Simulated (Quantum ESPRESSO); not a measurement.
# Monolayer T-CdCl2: surface electronic structure

Aim: the bands that angle-resolved photoemission would see on monolayer T-CdCl2, and the vacuum level. Spin–orbit coupling is left out of the bands unless a step names it.

Method: DFT, PBEsol, plane waves, ultrasoft GBRV pseudopotentials, scalar-relativistic, in Quantum ESPRESSO 7.5.

**1. The starting structure**

The cell holds 3 atoms: 2 Cl and 1 Cd. Cell: a = 3.850 Å, b = 3.850 Å, c = 17.910 Å, α = 90.0°, β = 90.0°, γ = 120.0°. It derives from CdCl2. How the cell was made: sheets cut from a layered crystal; 1 sheet; biaxial strain (%): 0. Regions: L1, 1 atom (1 Cl); L2, 1 atom (1 Cd); L3, 1 atom (1 Cl). Vacuum lies along c.

**2. Relaxation**

Levels and vacuum steps follow bond lengths, so the atoms are relaxed first. A dispersion term is on.

relax.in reads:

```
&control
  calculation = 'relax'
  prefix = 'pes'
  outdir = './tmp'
  pseudo_dir = './pp'
  tprnfor = .true.
  nstep = 45
  forc_conv_thr = 0.00117
/
&system
  ibrav = 0
  nat = 3
  ntyp = 2
  ecutwfc = 40.0
  ecutrho = 200.0
  occupations = 'smearing'
  nbnd = 21
  smearing = 'fd'
  degauss = 0.00147
  vdw_corr = 'dft-d3'
  dftd3_version = 4
/
&electrons
  conv_thr = 1.8e-08
  mixing_beta = 0.3
  electron_maxstep = 120
  mixing_mode = 'local-TF'
/
&ions
/
ATOMIC_SPECIES
Cl 35.4500 cl_pbesol_v1.4.uspp.F.UPF
Cd 112.4140 cd_pbesol_v1.uspp.F.UPF
CELL_PARAMETERS angstrom
 3.850000000 0.000000000 0.000000000
 -1.925000000 3.334197805 0.000000000
 0.000000000 0.000000000 17.910000000
ATOMIC_POSITIONS crystal
Cl 0.333333333 0.666666667 0.581239531
Cd 0.666666667 0.333333333 0.500000000
Cl 0.000000000 0.000000000 0.418760469
K_POINTS automatic
6 6 1 0 0 0
```

Run with:

```console
$ OMP_NUM_THREADS=1 mpirun -n 4 pw.x -nk 4 -in relax.in > relax.out
```

What it wrote:

```text
Program PWSCF v.7.5 starts

     This program is part of the open-source Quantum ESPRESSO suite
     for quantum simulation of materials; please cite
         "P. Giannozzi et al., J. Phys.:Condens. Matter 21 395502 (2009);
         "P. Giannozzi et al., J. Phys.:Condens. Matter 29 465901 (2017);
         "P. Giannozzi et al., J. Chem. Phys. 152 154105 (2020);
          URL
     in publications or presentations arising from this work. More details at

     Parallel version (MPI & OpenMP), running on       4 processor cores
     Number of MPI processes:                 4
     Threads/MPI process:                     1

     MPI processes distributed on     1 nodes
     94958 MiB available memory on the printing compute node when the environment starts

     Current dimensions of program PWSCF are:
     Max number of different atomic species (ntypx) = 10
     Max number of k-points (npk) =  40000
     Max angular momentum in pseudopotentials (lmaxx) =  4
     Message from routine setup:
     using ibrav=0 with symmetry is DISCOURAGED, use correct ibrav instead

     K-points division:     npool     =       4
     Subspace diagonalization in iterative solution of the eigenvalue problem:
     a serial algorithm will be used

     G-vector sticks info
     --------------------
     sticks:   dense  smooth     PW     G-vecs:    dense   smooth      PW
     Sum         745     583    163                74277    53099    8469

     Using Slab Decomposition

     bravais-lattice index     =            0
     lattice parameter (alat)  =       7.2754  a.u.
     unit-cell volume          =    1551.4732 (a.u.)^3
     number of atoms/cell      =            3
     number of atomic types    =            2
     number of electrons       =        26.00
     number of Kohn-Sham states=           21
     kinetic-energy cutoff     =      40.0000  Ry
     charge density cutoff     =     200.0000  Ry
     scf convergence threshold =      1.8E-08
     mixing beta               =       0.3000
     number of iterations used =            8  local-TF  mixing
     energy convergence thresh.=      1.0E-04
     force convergence thresh. =      1.2E-03
     Exchange-correlation= SLA  PW   PSX  PSC
                           (   1   4  10   8   0   0   0)
     nstep                     =           45

     celldm(1)=   7.275446  celldm(2)=   0.000000  celldm(3)=   0.000000
     celldm(4)=   0.000000  celldm(5)=   0.000000  celldm(6)=   0.000000

     crystal axes: (cart. coord. in units of alat)
               a(1) = (   1.000000   0.000000   0.000000 )
               a(2) = (  -0.500000   0.866025   0.000000 )
               a(3) = (   0.000000   0.000000   4.651948 )

     reciprocal axes: (cart. coord. in units 2 pi/alat)
               b(1) = (  1.000000  0.577350 -0.000000 )
               b(2) = (  0.000000  1.154701  0.000000 )
               b(3) = (  0.000000 -0.000000  0.214964 )

     PseudoPot. # 1 for Cl read from file:
     ./pp/cl_pbesol_v1.4.uspp.F.UPF
     Pseudo is Ultrasoft + core correction, Zval =  7.0
     Generated by new atomic code, or converted to UPF format
     Using radial grid of  909 points,  6 beta functions with:
                l(1) =   0
                l(2) =   0
                l(3) =   1
                l(4) =   1
                l(5) =   2
                l(6) =   2
     Q(r) pseudized with  8 coefficients,  rinner =    1.300   1.300   1.300
                                                       1.300   1.300

     PseudoPot. # 2 for Cd read from file:
     ./pp/cd_pbesol_v1.uspp.F.UPF
     Pseudo is Ultrasoft + core correction, Zval = 12.0
     Generated by new atomic code, or converted to UPF format
     Using radial grid of  889 points,  6 beta functions with:
                l(1) =   0
                l(2) =   0
                l(3) =   1
                l(4) =   1
                l(5) =   2
                l(6) =   2
     Q(r) pseudized with  6 coefficients,  rinner =    1.000   1.000   1.000
                                                       1.000   1.000

     atomic species   valence    mass     pseudopotential
     Cl                7.00    35.45000     Cl( 1.00)
     Cd               12.00   112.41400     Cd( 1.00)

     12 Sym. Ops., with inversion, found ( 6 have fractional translation)

   Cartesian axes

     site n.     atom                  positions (alat units)
         1        Cl     tau(   1) = (  -0.0000000   0.5773503   2.7038961  )
         2        Cd     tau(   2) = (   0.5000000   0.2886751   2.3259740  )
         3        Cl     tau(   3) = (   0.0000000   0.0000000   1.9480519  )

     --------------------------------------------
     DFT-D3 Dispersion Correction (3-body terms):
     --------------------------------------------
       Reference C6 values for interpolation:

         atom   Coordination number   C6
         Cl         0.000           184.69
         Cl         0.997           180.80
         Cd         0.000           936.38
         Cd         1.954           526.90

       Values used:

         atom   Coordination number  R0_AB[au]  C6      C8
         Cl         2.671            2.933    180.80   7543.49
         Cd         5.706            3.271    526.90  49267.81
         Cl         2.671            2.933    180.80   7543.49

         Molecular C6 ( Ry / a.u.^6 ) =      2468.21

     number of k points=     7  Fermi-Dirac smearing, width (Ry)=  0.0015
                       cart. coord. in units 2pi/alat
        k(    1) = (   0.0000000   0.0000000   0.0000000), wk =   0.0555556
        k(    2) = (   0.0000000   0.1924501   0.0000000), wk =   0.3333333
        k(    3) = (   0.0000000   0.3849002   0.0000000), wk =   0.3333333
        k(    4) = (   0.0000000  -0.5773503   0.0000000), wk =   0.1666667
        k(    5) = (   0.1666667   0.2886751   0.0000000), wk =   0.3333333
        k(    6) = (   0.1666667   0.4811252   0.0000000), wk =   0.6666667
        k(    7) = (   0.3333333   0.5773503   0.0000000), wk =   0.1111111

     Dense  grid:    74277 G-vectors     FFT dimensions: (  36,  36, 160)

     Smooth grid:    53099 G-vectors     FFT dimensions: (  30,  30, 144)

     Estimated max dynamical RAM per process >     115.74 MB

     Estimated total dynamical RAM >     408.57 MB

     Check: negative core charge=   -0.000001

     Initial potential from superposition of free atoms

     starting charge      25.4999, renormalised to      26.0000

     negative rho (up, down):  5.280E-02 0.000E+00
     Starting wfcs are   17 randomized atomic wfcs +    4 random wfcs

     total cpu time spent up to now is        3.4 secs

[...]
Forces acting on atoms (cartesian axes, Ry/au):

     atom    1 type  1   force =     0.00000000    0.00000000   -0.00251829
     atom    2 type  2   force =     0.00000000    0.00000000    0.00000000
     atom    3 type  1   force =     0.00000000    0.00000000    0.00251829

     Total force =     0.003561     Total SCF correction =     0.000003
     Energy error            =      1.9E-04 Ry
     Gradient error          =      2.5E-03 Ry/Bohr

     number of scf cycles    =   5
     number of bfgs steps    =   4

     energy             old  =    -181.1566867524 Ry
     energy             new  =    -181.1568720350 Ry

     CASE: energy            _new < energy            _old

     new trust radius        =       0.0209725868 bohr
     new conv_thr            =       0.0000000003 Ry

ATOMIC_POSITIONS (crystal)
Cl               0.3333333330        0.6666666670        0.5788713220
Cd               0.6666666670        0.3333333330        0.5000000000
Cl               0.0000000000       -0.0000000000        0.4211286780

     XML data file
     NEW-OLD atomic charge density approx. for the potential

     Check: negative core charge=   -0.000001

[...]
per-process dynamical memory:    66.1 Mb

     Self-consistent Calculation

[...]
Threshold (ethr) on eigenvalues was too large:
     Diagonalizing with lowered threshold

[...]
total energy              =    -181.15692294 Ry
[...]
iteration #  3     ecut=    40.00 Ry     beta= 0.30
     Davidson diagonalization with overlap
     ethr =  3.44E-08,  avg # of iterations =  2.0

[...]
total cpu time spent up to now is      104.6 secs

     total energy              =    -181.15692437 Ry
     estimated scf accuracy    <       0.00000043 Ry

     iteration #  4     ecut=    40.00 Ry     beta= 0.30
     Davidson diagonalization with overlap
     ethr =  1.66E-09,  avg # of iterations =  2.7

     negative rho (up, down):  4.922E-02 0.000E+00

     total cpu time spent up to now is      106.4 secs

     total energy              =    -181.15692438 Ry
     estimated scf accuracy    <       0.00000019 Ry

     iteration #  5     ecut=    40.00 Ry     beta= 0.30
     Davidson diagonalization with overlap
     ethr =  7.47E-10,  avg # of iterations =  1.6

     negative rho (up, down):  4.923E-02 0.000E+00

     total cpu time spent up to now is      108.2 secs

     total energy              =    -181.15692439 Ry
     estimated scf accuracy    <       0.00000007 Ry

     iteration #  6     ecut=    40.00 Ry     beta= 0.30
     Davidson diagonalization with overlap
     ethr =  2.60E-10,  avg # of iterations =  1.1

     negative rho (up, down):  4.925E-02 0.000E+00

     total cpu time spent up to now is      109.9 secs

     total energy              =    -181.15692436 Ry
     estimated scf accuracy    <       0.00000004 Ry

     iteration #  7     ecut=    40.00 Ry     beta= 0.30
     Davidson diagonalization with overlap
     ethr =  1.72E-10,  avg # of iterations =  1.1

     negative rho (up, down):  4.926E-02 0.000E+00

     total cpu time spent up to now is      111.7 secs

     total energy              =    -181.15692434 Ry
     estimated scf accuracy    <       0.00000001 Ry

     iteration #  8     ecut=    40.00 Ry     beta= 0.30
     Davidson diagonalization with overlap
     ethr =  5.06E-11,  avg # of iterations =  2.0

     negative rho (up, down):  4.928E-02 0.000E+00

     total cpu time spent up to now is      113.4 secs

     total energy              =    -181.15692431 Ry
     estimated scf accuracy    <          5.5E-09 Ry

     iteration #  9     ecut=    40.00 Ry     beta= 0.30
     Davidson diagonalization with overlap
     ethr =  2.10E-11,  avg # of iterations =  2.0

     negative rho (up, down):  4.928E-02 0.000E+00

     total cpu time spent up to now is      115.0 secs

     total energy              =    -181.15692430 Ry
     estimated scf accuracy    <          8.6E-10 Ry

     iteration # 10     ecut=    40.00 Ry     beta= 0.30
     Davidson diagonalization with overlap
     ethr =  3.32E-12,  avg # of iterations =  4.1

     negative rho (up, down):  4.929E-02 0.000E+00

     total cpu time spent up to now is      116.1 secs

     End of self-consistent calculation

          k = 0.0000 0.0000 0.0000 (  6663 PWs)   bands (ev):

[...]
3.2464   4.0897   4.6935   4.6935   5.1451

          k = 0.0000 0.1925 0.0000 (  6639 PWs)   bands (ev):

[...]
3.5791   3.8421   4.7042   5.0806   5.3846

          k = 0.0000 0.3849 0.0000 (  6611 PWs)   bands (ev):

[...]
4.4483   4.8323   5.3994   5.4427   5.4928

          k = 0.0000-0.5774 0.0000 (  6636 PWs)   bands (ev):

   -17.4781 -17.4641 -10.7182 -10.6632 -10.3927 -10.2486 -10.1933  -7.7237
    -7.1033  -5.9376  -5.6883  -4.5835  -4.4768   0.3874   2.5634   4.8592
     5.0852   5.4092   5.8672   5.9888   6.3340

          k = 0.1667 0.2887 0.0000 (  6623 PWs)   bands (ev):

   -17.7258 -17.4161 -10.7214 -10.6131 -10.4732 -10.4172 -10.3425  -7.4239
    -6.1330  -5.9645  -5.2276  -4.7406  -4.6554   0.6937   3.2888   3.3818
     4.2355   4.2525   5.1423   5.1534   5.7987

          k = 0.1667 0.4811 0.0000 (  6615 PWs)   bands (ev):

   -17.5155 -17.4278 -10.6698 -10.5779 -10.3954 -10.3278 -10.2656  -7.6946
    -6.8018  -6.2062  -5.7094  -4.7431  -4.5636   0.7488   3.2587   4.4766
     5.0912   5.2079   5.6017   5.8596   6.1233

          k = 0.3333 0.5774 0.0000 (  6621 PWs)   bands (ev):

   -17.4375 -17.4375 -10.5410 -10.5410 -10.3632 -10.3632 -10.3256  -7.7566
    -6.5221  -6.5221  -6.1849  -4.6939  -4.6939   0.9774   4.1695   4.1695
     5.1787   5.7145   6.0517   6.0517   6.9249

     the Fermi energy is    -2.3806 ev

!    total energy              =    -181.15692430 Ry
     estimated scf accuracy    <          2.6E-10 Ry
     smearing contrib. (-TS)   =       0.00000000 Ry
     internal energy E=F+TS    =    -181.15692430 Ry

     The total energy is F=E-TS. E is the sum of the following terms:
     one-electron contribution =    -666.14020772 Ry
     hartree contribution      =     342.58969886 Ry
     xc contribution           =     -57.77829320 Ry
     ewald contribution        =     200.19991580 Ry
     DFT-D3 Dispersion         =      -0.02803804 Ry

     convergence has been achieved in  10 iterations

     negative rho (up, down):  4.929E-02 0.000E+00

     Forces acting on atoms (cartesian axes, Ry/au):

     atom    1 type  1   force =     0.00000000    0.00000000    0.00003576
     atom    2 type  2   force =     0.00000000    0.00000000    0.00000000
     atom    3 type  1   force =     0.00000000    0.00000000   -0.00003576

     Total force =     0.000051     Total SCF correction =     0.000009
     SCF correction compared to forces is large: reduce conv_thr to get better values
     Energy error            =      5.2E-05 Ry
     Gradient error          =      3.6E-05 Ry/Bohr

     bfgs converged in   6 scf cycles and   5 bfgs steps
     (criteria: energy <  1.0E-04 Ry, force <  1.2E-03 Ry/Bohr)

     End of BFGS Geometry Optimization

     Final energy             =    -181.1569242973 Ry

     File ./tmp/pes.bfgs deleted, as requested
Begin final coordinates

ATOMIC_POSITIONS (crystal)
Cl               0.3333333330        0.6666666670        0.5788713220
Cd               0.6666666670        0.3333333330        0.5000000000
Cl               0.0000000000       -0.0000000000        0.4211286780
End final coordinates

     XML data file, charge density, pseudopotentials, collected wavefunctions

     Called by init_run:

     Called by electrons:

     Called by c_bands:

     Called by *egterg:

     Called by h_psi:
                                        0.00s GPU  (     450 calls)

     General routines

     Parallel routines

=------------------------------------------------------------------------------=
   JOB DONE.
=------------------------------------------------------------------------------=
```

Run time: 2 min. Hardware: 4 MPI ranks of Intel Xeon at 2.70GHz, shared host; 7.8 min of CPU time.

Step by step:

```
step  energy less that of the first step (eV)  largest force (eV/Å)
   1                                   0.0000                0.2444
   2                                  -0.0023                0.2166
   3                                  -0.0045                0.1850
   4                                  -0.0072                0.1374
   5                                  -0.0097                0.0647
   6                                  -0.0105                0.0009
```

The atoms that moved most (Å):

```
atom     dx     dy      dz  length
 Cl1  0.000  0.000  -0.042   0.042
 Cl3  0.000  0.000   0.042   0.042
```

Final coordinates:

```cif
data_structure
_symmetry_space_group_name_H-M 'P 1'
_symmetry_Int_Tables_number 1
_cell_length_a 3.8500
_cell_length_b 3.8500
_cell_length_c 17.9100
_cell_angle_alpha 90.000
_cell_angle_beta 90.000
_cell_angle_gamma 120.000
_cell_volume 229.90
loop_
_atom_site_label
_atom_site_type_symbol
_atom_site_fract_x
_atom_site_fract_y
_atom_site_fract_z
_atom_site_occupancy
Cl1 Cl 0.33333 0.66667 0.57887 1
Cd2 Cd 0.66667 0.33333 0.50000 1
Cl3 Cl 0.00000 0.00000 0.42113 1
```

This step gave:

- free energy: -2464.7655 eV
- Fermi energy: -2.381 eV
- gap on the k-mesh: 3.949 eV

The relaxation ends 3.5 meV an atom lower, with a largest force of 9.2e-4 eV/Å.

(Part 1 of 4 ends here.)

[Logs are printed without paths, hosts, clocks, repeated set-up lines and the standing remarks that a program may print on its own settings, such as how far it seeks lower states.]

[Hosts, paths, dates, database ids (printed as entryN), source tags and the programs' standing remarks are cut or masked in the printed files.]

[Maps of the electrostatic potential energy from the unnamed code leave out the sawtooth potential of an applied field or a dipole correction, so their vacuum need not be flat; work functions include it.]
